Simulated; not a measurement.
**A Hubbard U under G0W0: Rb2CdSe2O6 (R-3m)**

Wanted: the sensitivity of G0W0 for Rb2CdSe2O6 (R-3m) to the U on Cd d.

Method: G0W0 on a series of starts, plane waves, PAW.

Most raw output is cut from this account.

## Step 1: The starting structure

It takes space group R-3m (No. 166, trigonal). The conventional cell has a = 5.750 Å, b = 5.750 Å, c = 19.669 Å, α = 90.00°, β = 90.00°, γ = 120.00°. Rb has 9 O at 2.94 to 3.09 Å nearest. Nearest to Cd lie 6 O at 2.34 Å. Se has 3 O at 1.72 Å nearest. Nearest to O lie 1 Se at 1.72 Å and 1 Cd at 2.34 Å and 3 Rb at 2.94 to 3.09 Å. Farther neighbours and most contacts between anions are not listed.

Geometry: measured cell, ions relaxed with PBE. The runs that relaxed it are not among those shown.

## Step 2: Start PBE

Now the one-shot GW correction: screening in the RPA, then the self-energy of the levels asked for. This step takes PAW set soft_1 files.

This step: G0W0 on PBE, plane waves, PAW; PAW set soft_1.

input.yaml

```yaml
crystal:
  lattice:
    - [2.87515, 1.6599686265, 6.5561666667]
    - [-2.87515, 1.6599686265, 6.5561666667]
    - [0.0, -3.3199372529, 6.5561666667]
  atoms:
    - { symbol: Rb, position: [0.8022665693, 0.8022665693, 0.8022665693] }
    - { symbol: Rb, position: [0.1977334307, 0.1977334307, 0.1977334307] }
    - { symbol: Cd, position: [0.0, 0.0, 0.0] }
    - { symbol: Se, position: [0.6258540386, 0.6258540386, 0.6258540386] }
    - { symbol: Se, position: [0.3741459614, 0.3741459614, 0.3741459614] }
    - { symbol: O, position: [0.7448088786, 0.27651698, 0.7448088786] }
    - { symbol: O, position: [0.7448088786, 0.7448088786, 0.27651698] }
    - { symbol: O, position: [0.27651698, 0.7448088786, 0.7448088786] }
    - { symbol: O, position: [0.2551911214, 0.72348302, 0.2551911214] }
    - { symbol: O, position: [0.72348302, 0.2551911214, 0.2551911214] }
    - { symbol: O, position: [0.2551911214, 0.2551911214, 0.72348302] }
kpoints:
  mp_grid: { grid: [4, 4, 4] }
hamiltonian:
  xc: pbe
  pseudopotentials: { kind: paw, paw: { folder: soft_1 } }
scf:
  occupations: { method: fixed }
gw:
  n_empty_bands: 783
  ecut_chi: 150.0
  qp_bands: [v3, c3]
  qp_kpoints: band_edges
  screening: { model: contour_deformation }
```

Launch:

```sh
> dft run input.yaml --threads 4 --pin off --max-ram 138240MiB --backend cuda --events-out ev --progress --plain --runs-dir out --devices 1 --max-vram 26GiB
```

Elapsed: 1.8 min, on 1 × NVIDIA H100 80GB HBM3 (shared by 3 runs) with 4 threads of AMD EPYC 7R13 (Zen 3), shared host; peak memory 3.3 GiB; 3.2 min of CPU time.

This step gave:

```yaml
bands_summed: 836
rpa_eps_infinity_on_this_mesh_eigenvalues: 2.658, 3.318, 3.318
plane_waves_in_the_screening_matrix: 781
q_points_in_the_mesh: 64
g0w0_gap_on_the_mesh: 5.801 eV
k_of_the_valence_top: 0.25, -0.5, -0.25
k_of_the_conduction_bottom: 0, 0, 0
starting_gap_on_the_mesh: 3.882 eV
z_at_the_valence_top: 0.7634
z_at_the_conduction_bottom: 0.8312
least_direct_g0w0_gap_on_the_computed_points: 5.892 eV
```

The gap on the mesh goes from 3.88 eV to 5.80 eV, a correction of +1.92 eV. Between the two edge states, bare exchange in place of the xc potential would open the gap by 9.42 eV, and correlation takes back 7.51 eV.

## Step 3: Start PBE+U(Cd-d,2)

A Hubbard term shifts the chosen shell in the start, and with it the screening and the orbitals.

This step: G0W0 on PBE+U, plane waves, PAW; PAW set soft_1.

input.yaml: that of step 2 with these lines changed.

```diff
@@ -21,2 +21,5 @@
   xc: pbe
+  hubbard:
+    projectors: ortho-atomic
+    sites: [{ species: Cd, l: d, u_eff: 2.0 }]
   pseudopotentials: { kind: paw, paw: { folder: soft_1 } }
```

Run time: 2.6 min. Hardware: 1 × NVIDIA H100 80GB HBM3 (shared by 3 runs) with 4 threads; peak memory 3.4 GiB; 4.7 min of CPU time.

Numbers from this step:

```yaml
bands_summed: 836
rpa_eps_infinity_on_this_mesh_eigenvalues: 2.655, 3.307, 3.307
plane_waves_in_the_screening_matrix: 781
q_points_in_the_mesh: 64
g0w0_gap_on_the_mesh: 5.823 eV
k_of_the_valence_top: 0.25, -0.5, -0.25
k_of_the_conduction_bottom: 0, 0, 0
starting_gap_on_the_mesh: 3.898 eV
z_at_the_valence_top: 0.7641
z_at_the_conduction_bottom: 0.8319
least_direct_g0w0_gap_on_the_computed_points: 5.907 eV
```

Against the run with 4×4×4 mesh, 783 empty bands, screening to 150 eV, PAW set soft_1 files on PBE, the gap moves by +0.02 eV.

## Step 4: Start PBE+U(Cd-d,3)

input.yaml: that of step 3 with these lines changed.

```diff
@@ -23,3 +23,3 @@
     projectors: ortho-atomic
-    sites: [{ species: Cd, l: d, u_eff: 2.0 }]
+    sites: [{ species: Cd, l: d, u_eff: 3.0 }]
   pseudopotentials: { kind: paw, paw: { folder: soft_1 } }
```

Elapsed: 1.9 min, on 1 × NVIDIA H100 80GB HBM3 (shared by 3 runs) with 4 threads; peak memory 3.3 GiB.

This step gave:

```
bands summed                                 : 836
RPA ε∞ on this mesh (eigenvalues)            : 2.654, 3.302, 3.302
plane waves in the screening matrix          : 781
G0W0 gap on the mesh                         : 5.834 eV
k of the valence top                         : 0.25, -0.5, -0.25
k of the conduction bottom                   : 0, 0, 0
starting gap on the mesh                     : 3.904 eV
least direct G0W0 gap on the computed points : 5.914 eV
```

Against the run with 4×4×4 mesh, 783 empty bands, screening to 150 eV, PAW set soft_1 files on PBE+U(Cd-d,2), the gap moves by +0.011 eV.

## Step 5: Start PBE+U(Cd-d,5)

input.yaml: that of step 4 with these lines changed.

```diff
@@ -23,3 +23,3 @@
     projectors: ortho-atomic
-    sites: [{ species: Cd, l: d, u_eff: 3.0 }]
+    sites: [{ species: Cd, l: d, u_eff: 5.0 }]
   pseudopotentials: { kind: paw, paw: { folder: soft_1 } }
```

The job ended after 2.3 min (1 × NVIDIA H100 80GB HBM3 (shared by 3 runs) with 4 threads; peak memory 3.3 GiB).

This step gave:

```
bands summed                                 : 836
RPA ε∞ on this mesh (eigenvalues)            : 2.651, 3.293, 3.293
plane waves in the screening matrix          : 781
G0W0 gap on the mesh                         : 5.853 eV
k of the valence top                         : 0.25, -0.5, -0.25
k of the conduction bottom                   : 0, 0, 0
starting gap on the mesh                     : 3.913 eV
least direct G0W0 gap on the computed points : 5.926 eV
```

Against the run with 4×4×4 mesh, 783 empty bands, screening to 150 eV, PAW set soft_1 files on PBE+U(Cd-d,3), the gap moves by +0.019 eV.

## Step 6: The series

All with 4×4×4 mesh, 783 empty bands, screening to 150 eV, PAW set soft_1 files. Times are wall times on 1 × NVIDIA H100 80GB HBM3 (shared by 3 runs) with 4 threads of AMD EPYC 7R13 (Zen 3), shared host, good to a factor of about two.

```
U on Cd d (eV)  starting gap (eV)  G0W0 gap (eV)  shift (eV)  mean RPA ε∞     time
             0               3.88           5.80       +1.92         3.10  1.8 min
             2               3.90           5.82       +1.93         3.09  2.6 min
             3               3.90           5.83       +1.93         3.09  1.9 min
             5               3.91           5.85       +1.94         3.08  2.3 min
```

## Step 7: Summary of results

```
PBE           : start 3.88 eV, G0W0 5.80 eV
PBE+U(Cd-d,2) : start 3.90 eV, G0W0 5.82 eV
PBE+U(Cd-d,3) : start 3.90 eV, G0W0 5.83 eV
PBE+U(Cd-d,5) : start 3.91 eV, G0W0 5.85 eV
known limits  : not at the basis limit; d shell near the gap, gap tends to lie low; no spin-orbit coupling
```

What this shows: From 0 to 5 eV the starting gap changes by +0.03 eV and the G0W0 gap by +0.05 eV, while the mean ε∞ goes from 3.10 to 3.08. The correction stays positive over the whole series, so no start here reproduces itself. Bands and cutoff are finite, so the gap is not at the basis limit. The miss can reach some tenths of an eV and take either sign; the mesh is an error of its own. A d shell, filled or nearly so, lies near the gap. One-shot GW converges very slowly in bands there, not always from below, and on a semilocal start the gap tends to come out low; starts rich in exact exchange can overshoot instead. The many-body steps are scalar-relativistic: spin-orbit coupling is not in them.

[Paths, hosts, dates, memory and timing lines, banners, echoed tables and standing remarks are left out of the program output.]

[Logs are printed without paths, hosts, clocks, repeated set-up lines and the standing remarks that a program may print on its own settings, such as how far it seeks lower states.]

[Runs of the session that timed out or met a known fault of the program may be left out.]

[Cells called generated may have been cut or substituted from an entry of the Crystallography Open Database or the Materials Project.]

[Hosts, paths, dates, database ids (printed as entryN), source tags and the programs' standing remarks are cut or masked in the printed files.]
